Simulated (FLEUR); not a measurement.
# NaFeO2: parallel and opposed starts, part 2 of 2

Wanted: the moments of NaFeO2 and the energy of each order that was tried.

FLEUR MaX-R8.1; PBEsol with U = 5.4 eV, J = 0.9 eV on Fe d; all-electron FLAPW, Dirac cores, scalar-relativistic bands.

So far, largest spin moment in the muffin-tin sphere (μB): step 2 (start 1: ferro +) 4.26.

## Step 3: Run 2 (antiferro q=(1/2,1/2,1/2) +-)

An opposed order shows whether neighbours prefer unlike signs.

This order needs a doubled cell of 8 atoms. The mesh is halved along the doubled vector, so that both cells sample the same points. The k list default-1 (kpts.xml, not shown) is a Γ-centred 4×8×8 mesh.

The input, inp.xml:

```
<?xml version="1.0" encoding="UTF-8" standalone="no"?>
<fleurInput fleurInputVersion="0.39">
   <comment>
      NaFeO2
   </comment>
   <calculationSetup>
      <cutoffs Kmax="4.38" Gmax="13.1" GmaxXC="13.1" numbands="0"/>
      <scfLoop itmax="130" minDistance="0.0001" maxIterBroyd="15" imix="Anderson" alpha="0.05" precondParam="0.0" spinf="2.0" sdNocoIR="T"/>
      <coreElectrons ctail="T" frcor="F" kcrel="0" coretail_lmax="0"/>
      <xcFunctional name="PBEs" relativisticCorrections="F"/>
      <magnetism jspins="2"/>
      <soc l_soc="F" theta="0.0" phi="0.0" spav="F"/>
      <expertModes spex="0" secvar="F"/>
      <geometryOptimization l_f="F" forcealpha="1.0" forcemix="BFGS" epsdisp="0.00001" epsforce="0.00001"/>
      <ldaU l_linMix="F" mixParam="0.05" spinf="1.0"/>
   </calculationSetup>
   <cell>
      <bzIntegration valenceElectrons="74.0" mode="hist" fermiSmearingEnergy="0.00183747">
         <kPointListSelection listName="default-1"/>
         <xi:include xmlns:xi="http://www.w3.org/2001/XInclude" href="kpts.xml"> </xi:include>
      </bzIntegration>
      <xi:include xmlns:xi="http://www.w3.org/2001/XInclude" href="sym.xml"> </xi:include>
      <bulkLattice scale="1.0">
         <bravaisMatrix>
            <row-1>    5.7032047619149164     3.2927468044644024    20.1711434542502204</row-1>
            <row-2>    0.0000000000566918     3.2927468044644024    20.1711434542691173</row-2>
            <row-3>    2.8516023809763555    -1.6463734022888930    20.1711434542502204</row-3>
         </bravaisMatrix>
      </bulkLattice>
   </cell>
   <atomSpecies>
      <species name="Sodium (Na)" element="Na" atomicNumber="11">
         <mtSphere radius="2.8" gridPoints="925" logIncrement="0.012"/>
         <atomicCutoffs lmax="10" lnonsphr="8"/>
         <electronConfig flipSpins="F">
            <coreConfig>(1s1/2)</coreConfig>
            <valenceConfig>(2s1/2) (2p1/2) (2p3/2) (3s1/2)</valenceConfig>
            <stateOccupation state="(3s1/2)" spinUp="0.500000" spinDown="0.500000"/>
         </electronConfig>
         <energyParameters s="3" p="3" d="3" f="4"/>
         <lo type="SCLO" l="0" n="2" eDeriv="0"/>
         <lo type="SCLO" l="1" n="2" eDeriv="0"/>
      </species>
      <species name="Iron (Fe) 4.000" element="Fe" atomicNumber="26">
         <mtSphere radius="2.42" gridPoints="801" logIncrement="0.015"/>
         <atomicCutoffs lmax="10" lnonsphr="8"/>
         <electronConfig flipSpins="F">
            <coreConfig>(1s1/2) (2s1/2) (2p1/2) (2p3/2)</coreConfig>
            <valenceConfig>(3s1/2) (3p1/2) (3p3/2) (4s1/2) (3d3/2) (3d5/2)</valenceConfig>
            <stateOccupation state="(3d3/2)" spinUp="2.0" spinDown="0.4"/>
            <stateOccupation state="(3d5/2)" spinUp="3.0" spinDown="0.6"/>
         </electronConfig>
         <energyParameters s="4" p="4" d="3" f="4"/>
         <ldaU l="2" U="5.4" J="0.9" l_amf="F"/>
         <lo type="SCLO" l="0" n="3" eDeriv="0"/>
         <lo type="SCLO" l="1" n="3" eDeriv="0"/>
      </species>
      <species name="Iron (Fe) -4.000" element="Fe" atomicNumber="26">
         <mtSphere radius="2.42" gridPoints="801" logIncrement="0.015"/>
         <atomicCutoffs lmax="10" lnonsphr="8"/>
         <electronConfig flipSpins="F">
            <coreConfig>(1s1/2) (2s1/2) (2p1/2) (2p3/2)</coreConfig>
            <valenceConfig>(3s1/2) (3p1/2) (3p3/2) (4s1/2) (3d3/2) (3d5/2)</valenceConfig>
            <stateOccupation state="(3d3/2)" spinUp="0.4" spinDown="2.0"/>
            <stateOccupation state="(3d5/2)" spinUp="0.6" spinDown="3.0"/>
         </electronConfig>
         <energyParameters s="4" p="4" d="3" f="4"/>
         <ldaU l="2" U="5.4" J="0.9" l_amf="F"/>
         <lo type="SCLO" l="0" n="3" eDeriv="0"/>
         <lo type="SCLO" l="1" n="3" eDeriv="0"/>
      </species>
      <species name="Oxygen (O)" element="O" atomicNumber="8">
         <mtSphere radius="1.37" gridPoints="453" logIncrement="0.023"/>
         <atomicCutoffs lmax="6" lnonsphr="4"/>
         <electronConfig flipSpins="F">
            <coreConfig>(1s1/2)</coreConfig>
            <valenceConfig>(2s1/2) (2p1/2) (2p3/2)</valenceConfig>
            <stateOccupation state="(2p1/2)" spinUp="0.666667" spinDown="0.666667"/>
            <stateOccupation state="(2p3/2)" spinUp="1.333333" spinDown="1.333333"/>
         </electronConfig>
         <energyParameters s="2" p="2" d="3" f="4"/>
      </species>
   </atomSpecies>
   <atomGroups>
      <atomGroup species="Sodium (Na)">
         <relPos label="                   1">-1.000/4.000 .0000000000 .0000000000</relPos>
         <relPos label="                   2">1.000/4.000 .0000000000 .0000000000</relPos>
         <force calculate="T" relaxXYZ="TTT"/>
      </atomGroup>
      <atomGroup species="Iron (Fe) 4.000">
         <relPos label="                   3">1.000/2.000 1.000/2.000 1.000/2.000</relPos>
         <force calculate="T" relaxXYZ="TTT"/>
      </atomGroup>
      <atomGroup species="Iron (Fe) -4.000">
         <relPos label="                   4">.0000000000 1.000/2.000 1.000/2.000</relPos>
         <force calculate="T" relaxXYZ="TTT"/>
      </atomGroup>
      <atomGroup species="Oxygen (O)">
         <relPos label="                   5">.3674305800 -.2348611600 -.2348611600</relPos>
         <relPos label="                   7">-.3674305800 .2348611600 .2348611600</relPos>
         <force calculate="T" relaxXYZ="TTT"/>
      </atomGroup>
      <atomGroup species="Oxygen (O)">
         <relPos label="                   6">-.1325694200 -.2348611600 -.2348611600</relPos>
         <relPos label="                   8">.1325694200 .2348611600 .2348611600</relPos>
         <force calculate="T" relaxXYZ="TTT"/>
      </atomGroup>
   </atomGroups>
   <output dos="F" band="F" slice="F">
      <bandDOS minEnergy="-.5*Htr" maxEnergy="0.5*Htr" sigma="0.015" storeEVData="T"/>
      <plotting iplot="0" polar="F">
         <plot TwoD="T" vec1="  1.0  0.0  0.0" vec2="  0.0  1.0  0.0" vec3="  0.0  0.0  1.0" zero="  0.0  0.0  0.0" file="plot"/>
      </plotting>
      <moessbauerParams electricFieldGradient="F" isomerShift="F" coreHyperfine="F" valenceHyperfine="F"/>
   </output>
</fleurInput>
```

The input, crystal.txt:

```
NaFeO2
&input film=F cartesian=F /
3.01800598916  1.74244657022  10.67410943399
0.00000000003  1.74244657022  10.67410943400
1.50900299459  -0.87122328514  10.67410943399
1.8897261246
1.0 1.0 1.0

8
11 0.00000000000  0.00000000000  0.00000000000
11 0.50000000000  0.00000000000  0.00000000000
26 0.75000000000  0.50000000000  0.50000000000 : 4.000
26 0.25000000000  0.50000000000  0.50000000000 : -4.000
8 0.61743058000  0.76513884000  0.76513884000
8 0.11743058000  0.76513884000  0.76513884000
8 0.88256942000  0.23486116000  0.23486116000
8 0.38256942000  0.23486116000  0.23486116000

&kpt div1=4 div2=8 div3=8 gamma=T /
```

Launch:

```
$ OMP_NUM_THREADS=1 inpgen -f crystal.txt > inpgen.log  # inp.xml is then edited as shown
$ OMP_NUM_THREADS=1 mpirun -n 4 fleur_MPI > fleur.log
```

The program printed:

```text
[banner, memory and clock lines left out]
Welcome to FLEUR        (www.flapw.de)
      MaX-Release 8.1          (www.max-centre.eu)

 ========== k-point set info ==========
 Selected k-point list: default-1
 k-point list type: mesh
 0 x 0 x 0
 Number of k points: 80

 ------------Calculation Setup---------------------------
 Number of PE/node        :            4
 Number of OMP-threads    :            1
 k-points in parallel     :            4
 pe's per k-point         :            1
 No of k-point loops      :           20
 Eigenvalue solver        :       lapack
 Number of basis functions:          868
 Approximate size of matrices (H+S) per k-point:         0.011 GB
 no density matrix found ... skipping LDA+U
 Reset of history
 Iteration:     1   Distance:      28.84105535 me/bohr^3
 Iteration:     2   Distance:      24.93025413 me/bohr^3
 Iteration:     3   Distance:      20.84077075 me/bohr^3
 Iteration:     4   Distance:      12.15647818 me/bohr^3
 Iteration:     5   Distance:      12.38677371 me/bohr^3
 Iteration:     6   Distance:       3.37284543 me/bohr^3
 Iteration:     7   Distance:       2.76273834 me/bohr^3
 Iteration:     8   Distance:       2.64239059 me/bohr^3
 Iteration:     9   Distance:       0.84623920 me/bohr^3
 Iteration:    10   Distance:       0.49245717 me/bohr^3
 Iteration:    11   Distance:       0.24402228 me/bohr^3
 Iteration:    12   Distance:       0.10082974 me/bohr^3
 Iteration:    13   Distance:       0.04268020 me/bohr^3
 Iteration:    14   Distance:       0.02503410 me/bohr^3
 Iteration:    15   Distance:       0.00675866 me/bohr^3
 Iteration:    16   Distance:       0.00586161 me/bohr^3
 Iteration:    17   Distance:       0.00529625 me/bohr^3
 Iteration:    18   Distance:       0.00381264 me/bohr^3
 Iteration:    19   Distance:       0.00300836 me/bohr^3
 Iteration:    20   Distance:       0.00092733 me/bohr^3
 Iteration:    21   Distance:       0.00020133 me/bohr^3
 Iteration:    22   Distance:       0.00015848 me/bohr^3
 Iteration:    23   Distance:       0.00003284 me/bohr^3

 ********************************************************************
 Run finished successfully
 Stop message:
   all done
 ********************************************************************

--- out.xml (last complete iteration) ---
<iteration numberForCurrentRun="   23" overallNumber="   23">
         [... left out ...]
         <bandgap value="1.7220954904" units="eV"/>
         <sumValenceSingleParticleEnergies value="-35.2571720975" units="Htr"/>
         <FermiEnergy value="0.3797856226" units="Htr"/>
         <valenceDensity>
            <mtCharges spin="1">
               <mtCharge atomType="1" total="4.4240943" s="1.1011500" p="3.1454938" d="0.1097217" f="0.0434309"/>
               <mtCharge atomType="2" total="9.5618050" s="1.2052133" p="3.2717171" d="4.9974644" f="0.0615555"/>
               <mtCharge atomType="3" total="5.3054213" s="1.1787334" p="3.2496779" d="0.7978311" f="0.0571603"/>
               <mtCharge atomType="4" total="2.0486425" s="0.6698412" p="1.3774797" d="0.0012181" f="0.0000802"/>
               <mtCharge atomType="5" total="2.3148918" s="0.6863220" p="1.6258603" d="0.0023507" f="0.0002980"/>
            </mtCharges>
            <mtCharges spin="2">
               <mtCharge atomType="1" total="4.4240943" s="1.1011500" p="3.1454938" d="0.1097217" f="0.0434309"/>
               <mtCharge atomType="2" total="5.3054213" s="1.1787334" p="3.2496779" d="0.7978311" f="0.0571603"/>
               <mtCharge atomType="3" total="9.5618050" s="1.2052133" p="3.2717171" d="4.9974644" f="0.0615555"/>
               <mtCharge atomType="4" total="2.3148918" s="0.6863220" p="1.6258603" d="0.0023507" f="0.0002980"/>
               <mtCharge atomType="5" total="2.0486425" s="0.6698412" p="1.3774797" d="0.0012181" f="0.0000802"/>
            </mtCharges>
            <spinDependentCharge spin="1" total="37.0000000" interstitial="4.5575166" mtSpheres="32.4424834"/>
            <spinDependentCharge spin="2" total="37.0000000" interstitial="4.5575166" mtSpheres="32.4424834"/>
            <totalCharge value="74.0000000000"/>
         </valenceDensity>
         [... left out ...]
         <magneticMomentsInMTSpheres units="muBohr">
            <globalMagMoment atomType="1" vec="0.00000   0.00000   0.00000"/>
            <localMagMoment atomType="1" vec="0.00000   0.00000   0.00000"/>
            <globalMagMoment atomType="2" vec="0.00000   0.00000   4.25638"/>
            <localMagMoment atomType="2" vec="0.00000   0.00000   4.25638"/>
            <globalMagMoment atomType="3" vec="0.00000   0.00000  -4.25638"/>
            <localMagMoment atomType="3" vec="0.00000   0.00000  -4.25638"/>
            <globalMagMoment atomType="4" vec="0.00000   0.00000  -0.26625"/>
            <localMagMoment atomType="4" vec="0.00000   0.00000  -0.26625"/>
            <globalMagMoment atomType="5" vec="0.00000   0.00000   0.26625"/>
            <localMagMoment atomType="5" vec="0.00000   0.00000   0.26625"/>
         </magneticMomentsInMTSpheres>
         [... left out ...]
         <totalEnergy value="    -3167.3884262905" units="Htr">
            <sumOfEigenvalues value="    -1773.0683198906">
               <coreElectrons value="-1737.8111477932"/>
               <valenceElectrons value="-35.2571720975"/>
            </sumOfEigenvalues>
            <densityCoulombPotentialIntegral value="-4750.3206488884"/>
            <densityEffectivePotentialIntegral value="-4973.4668592850"/>
            <chargeDenXCDenIntegral value="-170.7532581052"/>
            <FockExchangeEnergyValence value="0.0000000000"/>
            <FockExchangeEnergyCore value="0.0000000000"/>
         [... left out ...]
            <dftUCorrection value="-0.8593953737"/>
            <tkbTimesEntropy value="0.0000000000"/>
            <freeEnergy value="-3167.3884262905"/>
            <extrapolationTo0K value="-3167.3884262905"/>
         </totalEnergy>
         [... left out ...]
         <ldaUDensityMatrixConvergence>
            <distance spin="1" distance="0.000000"/>
            <distance spin="2" distance="0.000000"/>
         </ldaUDensityMatrixConvergence>
         <densityConvergence units="me/bohr^3">
            <chargeDensity spin="1" distance="0.0000222595"/>
            <chargeDensity spin="2" distance="0.0000222472"/>
            <overallChargeDensity distance="0.0000300357"/>
            <spinDensity distance="0.0000328436"/>
         </densityConvergence>
      </iteration>
```

Elapsed: 5.7 min, on 4 MPI ranks of AMD EPYC 9R45, shared host; peak memory 1.1 GiB.

Spin moment in the muffin-tin sphere by atom:

```csv
atom,spin moment in the muffin-tin sphere (μB)
Na1,0.00
Na2,0.00
Fe3,4.26
Fe4,-4.26
O5,-0.27
O6,0.27
O7,-0.27
O8,0.27
```

This step gave:

* free energy: -86189.0299 eV
* program's band gap on this mesh (in a metal only a level spacing): 1.722 eV
* magnetization: 0 μB
* final state: antiferromagnetic

It lies 1.85 meV a seeded atom under the first start, and its largest moment is 4.26 μB against 4.26 μB.

## Step 4: Start 3: antiferro q=(0,1/2,1/2) +-

An opposed order shows whether neighbours prefer unlike signs.

The cell is doubled to 8 atoms to hold this order. The mesh is halved along the doubled vector, so that both cells sample the same points. The k list default-1 (kpts.xml, not shown) is a Γ-centred 8×4×8 mesh.

inp.xml, as its differences from that of step 3:

```diff
@@ -24,5 +24,5 @@
          <bravaisMatrix>
-            <row-1>    5.7032047619149164     3.2927468044644024    20.1711434542502204</row-1>
-            <row-2>    0.0000000000566918     3.2927468044644024    20.1711434542691173</row-2>
-            <row-3>    2.8516023809763555    -1.6463734022888930    20.1711434542502204</row-3>
+            <row-1>    2.8516023809385609     1.6463734022699956    10.0855717271345586</row-1>
+            <row-2>   -5.7032047618960195     3.2927468044455050    20.1711434542502204</row-2>
+            <row-3>   -2.8516023810141502    -1.6463734022699956    20.1711434542691173</row-3>
          </bravaisMatrix>
@@ -85,4 +85,7 @@
       <atomGroup species="Sodium (Na)">
-         <relPos label="                   1">-1.000/4.000 .0000000000 .0000000000</relPos>
-         <relPos label="                   2">1.000/4.000 .0000000000 .0000000000</relPos>
+         <relPos label="                   1">.0000000000 .0000000000 .0000000000</relPos>
+         <force calculate="T" relaxXYZ="TTT"/>
+      </atomGroup>
+      <atomGroup species="Sodium (Na)">
+         <relPos label="                   2">.0000000000 1.000/2.000 .0000000000</relPos>
          <force calculate="T" relaxXYZ="TTT"/>
@@ -90,3 +93,3 @@
       <atomGroup species="Iron (Fe) 4.000">
-         <relPos label="                   3">1.000/2.000 1.000/2.000 1.000/2.000</relPos>
+         <relPos label="                   3">1.000/2.000 .0000000000 1.000/2.000</relPos>
          <force calculate="T" relaxXYZ="TTT"/>
@@ -94,3 +97,3 @@
       <atomGroup species="Iron (Fe) -4.000">
-         <relPos label="                   4">.0000000000 1.000/2.000 1.000/2.000</relPos>
+         <relPos label="                   4">1.000/2.000 1.000/2.000 1.000/2.000</relPos>
          <force calculate="T" relaxXYZ="TTT"/>
@@ -98,4 +101,4 @@
       <atomGroup species="Oxygen (O)">
-         <relPos label="                   5">.3674305800 -.2348611600 -.2348611600</relPos>
-         <relPos label="                   7">-.3674305800 .2348611600 .2348611600</relPos>
+         <relPos label="                   5">-.2348611600 .0000000000 -.2348611600</relPos>
+         <relPos label="                   7">.2348611600 .0000000000 .2348611600</relPos>
          <force calculate="T" relaxXYZ="TTT"/>
@@ -103,4 +106,4 @@
       <atomGroup species="Oxygen (O)">
-         <relPos label="                   6">-.1325694200 -.2348611600 -.2348611600</relPos>
-         <relPos label="                   8">.1325694200 .2348611600 .2348611600</relPos>
+         <relPos label="                   6">-.2348611600 1.000/2.000 -.2348611600</relPos>
+         <relPos label="                   8">.2348611600 1.000/2.000 .2348611600</relPos>
          <force calculate="T" relaxXYZ="TTT"/>
```

The input, crystal.txt:

```
NaFeO2
&input film=F cartesian=F /
1.50900299457  0.87122328513  5.33705471700
-3.01800598915  1.74244657021  10.67410943399
-1.50900299461  -0.87122328513  10.67410943400
1.8897261246
1.0 1.0 1.0

8
11 0.00000000000  0.00000000000  0.00000000000
11 0.00000000000  0.50000000000  0.00000000000
26 0.50000000000  0.00000000000  0.50000000000 : 4.000
26 0.50000000000  0.50000000000  0.50000000000 : -4.000
8 0.76513884000  0.00000000000  0.76513884000
8 0.76513884000  0.50000000000  0.76513884000
8 0.23486116000  0.00000000000  0.23486116000
8 0.23486116000  0.50000000000  0.23486116000

&kpt div1=8 div2=4 div3=8 gamma=T /
```

The program printed:

```text
[banner, memory and clock lines left out]
Welcome to FLEUR        (www.flapw.de)
      MaX-Release 8.1          (www.max-centre.eu)

 ========== k-point set info ==========
 Selected k-point list: default-1
 k-point list type: mesh
 8 x 4 x 8
 Number of k points: 132

 [... set-up left out ...]
 no density matrix found ... skipping LDA+U
 Reset of history
 Iteration:     1   Distance:      28.78011542 me/bohr^3
 Iteration:     2   Distance:      24.93338671 me/bohr^3
 Iteration:     3   Distance:      20.80200031 me/bohr^3
[...]
[... left out ...]
            <freeEnergy value="-3167.3886177542"/>
            <extrapolationTo0K value="-3167.3886177542"/>
         </totalEnergy>
         [... left out ...]
         <ldaUDensityMatrixConvergence>
            <distance spin="1" distance="0.000006"/>
            <distance spin="2" distance="0.000006"/>
         </ldaUDensityMatrixConvergence>
         <densityConvergence units="me/bohr^3">
            <chargeDensity spin="1" distance="0.0000594596"/>
            <chargeDensity spin="2" distance="0.0000594597"/>
            <overallChargeDensity distance="0.0000965001"/>
            <spinDensity distance="0.0000694946"/>
         </densityConvergence>
      </iteration>
```

The job ended after 6.6 min (4 MPI ranks; peak memory 1 GiB; 27 min of CPU time).

Spin moment in the muffin-tin sphere by atom:

```csv
atom,spin moment in the muffin-tin sphere (μB)
Na1,0.03
Na2,-0.03
Fe3,4.23
Fe4,-4.23
O5,-0.09
O6,0.09
O7,-0.09
O8,0.09
```

Read from the output:

- free energy: -86189.0351 eV
- program's band gap on this mesh (in a metal only a level spacing): 1.949 eV
- magnetization: 0 μB
- final state: antiferromagnetic

It lies 4.45 meV a seeded atom under the first start, and its largest moment is 4.23 μB against 4.26 μB.

## Step 5: Ranking

Free energies are divided by the number of seeded atoms, so that cells of unlike size compare. Wavevectors q in the names are fractions of the primitive cell's reciprocal vectors.

Orders:

```csv
start,final state,typed order kept,energy over the lowest (meV a seeded atom),largest sphere moment (μB),net moment (μB a primitive cell),mesh matched,CPU time (s)
ferro +,ferromagnetic,yes,4.453,4.257,5,yes,159.7
"antiferro q=(1/2,1/2,1/2) +-",antiferromagnetic,yes,2.605,4.256,0,yes,1374
"antiferro q=(0,1/2,1/2) +-",antiferromagnetic,yes,0,4.226,0,yes,1595
```

## Step 6: Summary of results

```
lowest state found       : antiferromagnetic (typed antiferro q=(0,1/2,1/2) +-)
largest site spin moment : 4.23 μB
next finished state      : antiferromagnetic, 2.60 meV a seeded atom higher
```

In words: The lowest state found is antiferromagnetic, reached from the start antiferro q=(0,1/2,1/2) +-, with moments up to 4.23 μB. The two lowest states lie so close that the mesh, the functional or spin–orbit coupling could swap them. This is the lowest of 3 finished starts, no proof of the ground state.

[Logs and program files are shortened in this print: banners, set-up blocks, solver, clock and traceback lines can be left out without a mark of their own.]

[Logs are printed without paths, hosts, clocks, repeated set-up lines and the standing remarks that a program may print on its own settings, such as how far it seeks lower states.]

[Hosts, paths, dates, database ids (printed as entryN), source tags and the programs' standing remarks are cut or masked in the printed files.]

[Where a cell is said to come from a database of computed structures, the database is the Materials Project.]
